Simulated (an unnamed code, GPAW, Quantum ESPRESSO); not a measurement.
## Bands by layer and vacuum level of monolayer T-MnBr2

How far below the vacuum do the levels of monolayer T-MnBr2 lie, and where along the normal do they sit?

Main program and level: unnamed code, Quantum ESPRESSO 7.5 and GPAW 26.7.0; DFT, LDA, plane-wave PAW, default files, scalar-relativistic, in the first sound run; inputs show where later runs differ.

### Step 1. Set-up

Symmetry: R-3m, No. 166, trigonal system. Conventional cell: a = 3.875 Å, b = 3.875 Å, c = 19.810 Å, α = 90.00°, β = 90.00°, γ = 120.00°. Br has 3 Mn at 2.70 Å nearest. Nearest to Mn lie 6 Br at 2.70 Å. Farther neighbours and most contacts between anions are not listed.

### Step 2. The crystal that the slab is cut from

The crystal itself, as given and without relaxation, is the reference for what the surface changes.

Input file input.yaml:

```yaml
crystal:
  lattice:
    - [1.9372502327, 1.1184719433, 6.6032031419]
    - [-1.9372502327, 1.1184719433, 6.6032031419]
    - [0.0, -2.2369438867, 6.6032031419]
  atoms:
    - { symbol: Br, position: [0.25739096, 0.25739096, 0.25739096] }
    - { symbol: Br, position: [0.74260904, 0.74260904, 0.74260904] }
    - { symbol: Mn, position: [0.0, 0.0, 0.0], spin: 4.0 }
magnetization:
  spin_polarized: true
kpoints:
  mp_grid: { grid: [8, 8, 8] }
scf:
  occupations: { method: fermi_dirac, width: 0.02 }
  n_extra_bands: 12
hamiltonian:
  xc: lda
  pseudopotentials: { kind: paw }
output:
  forces: true
  stress: true
  efg: { contact_densities: true }
  dos:
    projected: true
    de: 0.05
    e_range: [-30, 12]
    nscf_kmesh: { grid: [12, 12, 12] }
```

On the command line:

```
$ dft run input.yaml --threads 8 --pin off --max-ram 14336MiB --backend cpu --events-out ev --progress --plain --runs-dir out
```

Numbers of over 12 decimals in the logs are rounded to 6 here.

The log of the run:

```text
basis.fft_grid_basis auto: the FFT boxes are laid along the combinations [[1, 0, -1], [0, 1, -1], [0, 0, 1]] of the cell's own vectors, 3.875, 3.875 and 6.972 Å long. The dense box has 27×27×48 points. Along the cell's own vectors, as sized, it would have 48×48×48, 3.16 times as many. Of the 12 symmetry operations that the crystal satisfies within crystal.symmetry.tolerance (time reversal apart; of a slab, those that [...]
scf.n_extra_bands = 12 over 15 filled bands (N_el = 29.0): the run solves 27 bands
Engine: dft, aarch64-unknown-linux-gnu
Pseudopotentials: kind: paw
Pseudopotential: Br, paw, valence charge 7, recommended cutoff 420 eV (normal), Br.paw
Pseudopotential: Mn, paw, valence charge 15, recommended cutoff 420 eV (normal), Mn.paw
Functional definition: SPW92
  exchange = slater_x
  correlation = pw_c
Crystal: 3 atoms, lattice volume = 85.845 Å³
Basis set: ecut = 420 eV, 1703 PW (Γ), FFT grids on a1−a3, a2−a3, a3
Bands: 27, of which v1, the nominal top of the filled ones, is band 15 counted from 1 (14 counted from 0)
Symmetry: 12 space group operations
Space group: R-3m (ITA 166), of the structure as read, at distance tolerance 4.4e-5 Å
Magnetic group: BNS 166.97 (UNI 1327), of the structure as read, at distance tolerance 4.4e-5 Å
k-points: 65 of 512
Non-local potential: Br, projectors of the file, l = 0: 2, l = 1: 2, l = 2: 2
Non-local potential: Mn, projectors of the file, l = 0: 3, l = 1: 2, l = 2: 3, l = 3: 1
PAW form: soft (Blöchl's): semilocal exchange-correlation on the pseudo side does not see the compensation charge
PAW frozen core: Br, regenerated for the run's functional, and the local potential with it (the file was generated under x = pbe(κ = 0.804, μ = 0.219515), c = pbe(β = 0.066725))
PAW frozen core: Mn, regenerated for the run's functional, and the local potential with it (the file was generated under x = pbe(κ = 0.804, μ = 0.219515), c = pbe(β = 0.066725))
PAW one-centre angular grid: Br, 110 points (default); XC on 64 Gauss nodes
PAW one-centre angular grid: Mn, 590 points (default); XC on 64 Gauss nodes
Initial density: superposition of atomic densities (chi_scale 0.1, normalization cell, long waves kept (reshape's long-wave potential 0.23 eV rms))
Starting moments: Σ|m| = 4 μB on 1 of 3 sites
Initial wavefunctions: pseudopotential atomic-orbital guess
Functional: x = slater, c = lda
SCF iter   1: F=—  HF=-9232.236664 eV  |F-HF|=—  |Δ(HF+E_count)|=         —  Δρ=7.97e-2 (↑7.46e-2 ↓7.97e-2)  dr2=3.10e1  dr2_m=5.06e-2  M=3.771 μB ∫|m|=3.773 μB  β_m=0.30  ethr=3.10e-3  ⟨swp⟩=6.1  Hψ=16899  notcnv=0  defer=39
Mixer restart at iter 1: flushing history
preconditioner: auto → Kerker (q_TF=auto, 2.277 Å⁻¹)  [metal: Δε(μ)=0.003 eV  Ē_g=12.179 eV  σ=0.020 eV  W_gap=0.04  n_scr=22 (ndim 8)  ℏωp=18.4 eV  f_vac=0.096  D(μ)=7.97/eV (n_scr^D=110)]
spin=Collinear: Kerker preconditioning applied to the charge; magnetization (m = ρ↑ − ρ↓) channel mixes plain (no charge-response kernel on spin).
SCF iter   2: F=—  HF=-9231.429898 eV  |F-HF|=—  |Δ(HF+E_count)|=   8.07e-1  Δρ=4.22e-2 (↑4.22e-2 ↓2.22e-2)  dr2=4.02e0  dr2_m=6.19e-1  M=5.000 μB ∫|m|=5.002 μB  β_m=0.34  ethr=3.10e-3  ⟨swp⟩=3.1  Hψ=8442  notcnv=0  defer=563
preconditioner: auto → Resta (q_TF=auto, 2.277 Å⁻¹)  ε∞=3.2  [insulator: Δε(μ)=0.292 eV  Ē_g=12.453 eV  σ=0.020 eV  W_gap=1.00  n_scr=22 (ndim 8)  ℏωp=18.4 eV  f_vac=0.070  D(μ)=0.00/eV (n_scr^D=0)  ε∞_Penn≈3.2]
spin=Collinear: Resta preconditioning applied to the charge; magnetization (m = ρ↑ − ρ↓) channel mixes plain (no charge-response kernel on spin).
SCF iter   3: F=—  HF=-9230.731051 eV  |F-HF|=—  |Δ(HF+E_count)|=   6.99e-1  Δρ=2.16e-2 (↑2.16e-2 ↓1.77e-2)  dr2=8.50e-1  dr2_m=2.48e-1  M=5.000 μB ∫|m|=5.001 μB  β_m=0.53  ethr=3.10e-3  ⟨swp⟩=2.3  Hψ=5512  notcnv=0  defer=755
SCF iter   4: F=—  HF=-9230.425050 eV  |F-HF|=—  |Δ(HF+E_count)|=   3.06e-1  Δρ=9.48e-3 (↑2.99e-3 ↓9.48e-3)  dr2=6.67e-2  dr2_m=2.08e-2  M=5.000 μB ∫|m|=5.001 μB  β_m=0.71  ethr=2.93e-3  ⟨swp⟩=2.4  Hψ=5379  notcnv=0  defer=756
SCF iter   5: F=—  HF=-9230.457290 eV  |F-HF|=—  |Δ(HF+E_count)|=         —  Δρ=4.65e-3 (↑8.44e-4 ↓4.65e-3)  dr2=2.57e-2  dr2_m=3.45e-3  M=5.000 μB ∫|m|=5.001 μB  β_m=0.71  ethr=2.30e-4  ⟨swp⟩=2.2  Hψ=5306  notcnv=0  defer=767
Mixer restart at iter 5: flushing history
SCF iter   6: F=—  HF=-9230.459205 eV  |F-HF|=—  |Δ(HF+E_count)|=   1.91e-3  Δρ=3.59e-3 (↑3.59e-3 ↓5.73e-4)  dr2=5.67e-3  dr2_m=2.80e-3  M=5.000 μB ∫|m|=5.001 μB  β_m=0.66  ethr=8.86e-5  ⟨swp⟩=2.6  Hψ=6308  notcnv=0  defer=767
SCF iter   7: F=—  HF=-9230.455406 eV  |F-HF|=—  |Δ(HF+E_count)|=   3.80e-3  Δρ=9.24e-4 (↑1.89e-4 ↓9.24e-4)  dr2=1.05e-3  dr2_m=1.35e-4  M=5.000 μB ∫|m|=5.001 μB  β_m=0.68  ethr=1.96e-5  ⟨swp⟩=2.2  Hψ=6744  notcnv=0  defer=767
SCF iter   8: F=—  HF=-9230.455223 eV  |F-HF|=—  |Δ(HF+E_count)|=   1.83e-4  Δρ=1.69e-4 (↑1.08e-4 ↓1.69e-4)  dr2=2.63e-5  dr2_m=1.17e-5  M=5.000 μB ∫|m|=5.001 μB  β_m=0.84  ethr=3.62e-6  ⟨swp⟩=2.0  Hψ=4880  notcnv=0  defer=767
SCF iter   9: F=—  HF=-9230.455235 eV  |F-HF|=—  |Δ(HF+E_count)|=   1.25e-5  Δρ=4.33e-5 (↑1.87e-5 ↓4.33e-5)  dr2=2.85e-6  dr2_m=4.70e-7  M=5.000 μB ∫|m|=5.001 μB  β_m=0.92  ethr=9.05e-8  ⟨swp⟩=1.7  Hψ=4120  notcnv=0  defer=767
SCF iter  10: F=—  HF=-9230.455236 eV  |F-HF|=—  |Δ(HF+E_count)|=   1.30e-6  Δρ=9.76e-6 (↑4.62e-6 ↓9.76e-6)  dr2=2.30e-7  dr2_m=8.06e-9  M=5.000 μB ∫|m|=5.001 μB  β_m=0.96  ethr=9.82e-9  ⟨swp⟩=2.4  Hψ=4666  notcnv=0  defer=767
SCF iter  11: F=-9230.455236 eV  HF=-9230.455236 eV  |F-HF|=5.26e-10  |Δ(HF+E_count)|=   5.04e-8  Δρ=8.55e-7 (↑8.55e-7 ↓6.38e-7)  dr2=3.56e-9  dr2_m=1.19e-10  M=5.000 μB ∫|m|=5.001 μB  ethr=3.45e-10  ⟨swp⟩=10.5  Hψ=21328  notcnv=0
SCF 1 converged in 11 iterations: F = -9230.455236 eV  dr2 = 3.56e-9
  greatest PAW one-centre occupation: 1.004 electrons in one spin orbital (limit 2), on the Mn atom at site 2 (counted from 0), in its partial waves of l = 1
NSCF: frozen V_eff on 189 k-points
SCF converged after 11 iterations
Magnetization: 5.0000 μB (17.0000 up, 12.0000 down)
Absolute magnetization: 5.0001 μB (∫|ρ↑−ρ↓|, with the PAW one-centre terms)
Spin contamination: 0.0061 ħ² per cell (⟨S²⟩ above its minimum at these occupations)
Per-site moments (μB) at R_I (Å): [(0.117391, 1.112000), (0.117391, 1.112000), (4.388701, 1.112000)]
Free energy (F): -9230.455236 eV
Harris-Foulkes:  -9230.455236 eV  (|F-HF|=5.26e-10)
Internal energy: -9230.455236 eV  (E = F + TS)
E sigma→0 (E₀):  -9230.455236 eV
Fermi energy:    4.549597 eV
--- Per-component energies (eV) ---
  E_band       = -427.541238
  E_kinetic    = 564.962878
  E_local      = -3898.058751  (includes V_loc(G=0)·N_el)
  E_nonlocal   = 401.178932
  E_hartree    = 1593.847337
  E_xc         = -630.656628
  E_vxc        = -348.966848  (∫ρ·V_xc dr)
  E_paw        = -5571.428131  (= ΣΔE_a)
  E_vpaw       = -334.350626  (= ΣTr[D̂ρ^β])
  E_aug_tail   = -0.000011  (compensation charges beyond the density's cutoff)
  E_ewald      = -1691.097837
  E_core_change = 0.796976  (= ΣΔE_core)
  E_smearing   = -0.000000  (= −TS)
  E_closure    = -0.000000  (closes the sum)
  Σ components = -9230.455236   (vs F -9230.455236, Δ=0.00e0)
--- Forces (eV/Å), atoms counted from 1 ---
  atom   1  Br     0.00000000    -0.00000000     0.39553362
  atom   2  Br    -0.00000000     0.00000000    -0.39553362
  atom   3  Mn    -0.00000000     0.00000000    -0.00000000
  max |Σ_I F_I| component: 4.03e-30 eV/Å
--- Stress (GPa, compression-positive) ---
       -3.823078       0.000000       0.000000
        0.000000      -3.823078      -0.000000
       -0.000000      -0.000000      -3.095110
  P = ⅓ Tr σ = -3.5804 GPa (-35.804 kbar)
--- PAW observables at the nuclei: V_zz in 10²¹ V/m², potentials from the cell's mean, atoms counted from 1 ---
  atom   1  Br V_zz =    -3.934461   η = 0.0000   by run symmetry: allowed
            electrostatic potential = -4906.172625 V   contact ρ = 291867.310837 e/Å³   contact ρ_s (e/Å³): all electrons +2.066761, valence +1.943825
  atom   2  Br V_zz =    -3.934461   η = 0.0000   by run symmetry: allowed
            electrostatic potential = -4906.172625 V   contact ρ = 291867.310837 e/Å³   contact ρ_s (e/Å³): all electrons +2.066761, valence +1.943825
  atom   3  Mn V_zz =    +0.358101   η = 0.0000   by run symmetry: allowed
            electrostatic potential = -3024.321712 V   contact ρ = 87265.100239 e/Å³   contact ρ_s (e/Å³): all electrons -2.838255, valence +6.676342
--- Band table (eV; the first three rows and the last of 130) ---
  k-point 0 ↑: bands = [... 11 lower, 2.0574, 2.4077, 2.4077, 2.4350, 3.9265, 3.9265, 6.5014, 8.3042, ... 8 higher]
  k-point 1 ↑: bands = [... 11 lower, 1.8787, 2.3403, 2.4516, 2.4573, 3.6075, 3.8546, 7.1705, 8.9520, ... 8 higher]
  k-point 2 ↑: bands = [... 11 lower, 1.7981, 1.9463, 2.3800, 2.3894, 3.4006, 3.7678, 8.2418, 9.2808, ... 8 higher]
  k-point 64 ↓: bands = [... 11 lower, 2.5309, 5.4651, 5.4651, 5.6045, 6.6416, 6.6416, 8.5123, 8.7365, ... 8 higher]
```

Wall time 13 s (8 threads of Arm Neoverse N1, shared host); peak memory 0.66 GiB.

Numbers from this step:

```yaml
free_energy: -9230.4552 eV
fermi_energy: 4.550 eV
magnetization: 5.000 μB
absolute_magnetization: 5.000 μB
site_moments: 0.1174, 0.1174, 4.389 μB
symmetry_operations: 12
pressure: -3.580 GPa
gap_on_the_k_mesh: 1.165 eV
zero_of_energy: valence-band maximum
share_of_occupied_states_in_no_projected_shell: 0.0076 of the occupied states in the window
```

The DOS has structure finer than the step of the table below, so its rows give means over 1 eV, whole bins alone (the curve runs from -16.7 to 11.1 eV). Peaks (eV: height): total -14.5: 11.7, -3.6: 7.41, -2.1: 9.23, 1.9: 8.29; Br 4p -4.2: 4.62, -3.6: 3.96, -2.5: 5.44, -1.6: 3.04; Mn 3d -2.1: 5.71, 1.5: 3.61, 1.9: 7.92, 2.6: 5.40; Mn 4s -14.9: 0.345, -4.6: 0.400, 4.5: 0.946, 5.4: 0.750; Mn 4p* 6.8: 2.32, 7.5: 3.92, 8.1: 4.46, 8.6: 4.22.

* holds the states left over by the projection beside any projected weight of its own. DOS against E, zero at the valence-band maximum; means over each step; values in states/eV/cell:

```
E (eV)  total    Br 4p    Mn 3d    Mn 4s   Mn 4p*    Br 4s
   -16      0        0        0        0        0        0
   -15   2.36   0.0130   0.0187    0.168   9.9e-4     2.15
   -14   1.64  0.00441   0.0304   0.0120   5.7e-4     1.59
   -13      0        0        0        0        0        0
   -12      0        0        0        0        0        0
   -11      0        0        0        0        0        0
   -10      0        0        0        0        0        0
    -9      0        0        0        0        0        0
    -8      0        0        0        0        0        0
    -7      0        0        0        0        0        0
    -6      0        0        0        0        0        0
    -5  0.992    0.698   0.0884    0.175  0.00525   0.0260
    -4   3.88     2.83    0.787    0.172   0.0475   0.0437
    -3   4.08     3.05    0.929   0.0268   0.0570   0.0179
    -2   5.78     3.13     2.56   0.0279   0.0434   0.0138
    -1  0.717    0.394    0.311   4.6e-4  0.00671  0.00480
     0   1.56    0.847    0.690   3.8e-4  0.00932  0.00890
     1  0.611   0.0157    0.557  0.00692   0.0294  0.00145
     2   2.93    0.146     2.70   0.0140   0.0679  0.00702
     3   1.50    0.244     1.18   0.0264   0.0305   0.0213
     4  0.824    0.186  0.00374    0.456    0.134   0.0455
     5   1.53    0.211   0.0138    0.565    0.697   0.0410
     6   1.51   0.0650   0.0106    0.140     1.29  0.00697
     7   2.05   0.0354   0.0124   0.0235     1.97  0.00135
     8   3.20   0.0386   0.0250   0.0260     3.11  0.00167
     9   3.34   0.0346   0.0200   0.0673     3.22  0.00344
    10   1.99   0.0117   0.0101   0.0258     1.95   9.5e-4
```

Recipe: projected DOS times atomic cross section and asymmetry factor (linear light, 30° from the polarisation), occupied states only, Fermi edge at 20 K, a Lorentzian width of 0.2 eV growing by 0.05 eV per eV of binding energy, and a resolution of 0.35 eV. Curves are cut 10 eV under the photon energy, above any shell that the free atom's threshold puts out of reach, or at the lower edge of the window: 11.2 eV at 21.2 eV, 16.7 eV at 60 eV, 16.7 eV at 400 eV, 16.7 eV at 1486.7 eV and 16.7 eV at 9251.7 eV. Matrix elements of the solid and inelastic losses aren't modelled, nor non-dipole terms, which matter above 3 keV.

Share of each shell in the spectrum's area (%), by photon energy:

```
shell  21.2 eV  60 eV  400 eV  1486.7 eV  9251.7 eV
Br 4s      0.0    7.1    18.4       33.0       66.6
Br 4p     92.6    6.2    37.9       58.6       31.3
Mn 4s      0.1    0.5     0.8        1.2        1.7
Mn 3d      7.3   86.2    42.8        7.1        0.3
```

At this lattice the functional leaves a pressure of -3.6 GPa, which narrows the bands against the functional's own equilibrium.

(Part 1 of 7 ends here.)

[Logs are printed without paths, hosts, clocks, repeated set-up lines and the standing remarks that a program may print on its own settings, such as how far it seeks lower states.]

[Hosts, paths, dates, database ids (printed as entryN), source tags and the programs' standing remarks are cut or masked in the printed files.]

[Maps of the electrostatic potential energy from the unnamed code leave out the sawtooth potential of an applied field or a dipole correction, so their vacuum need not be flat; work functions include it.]
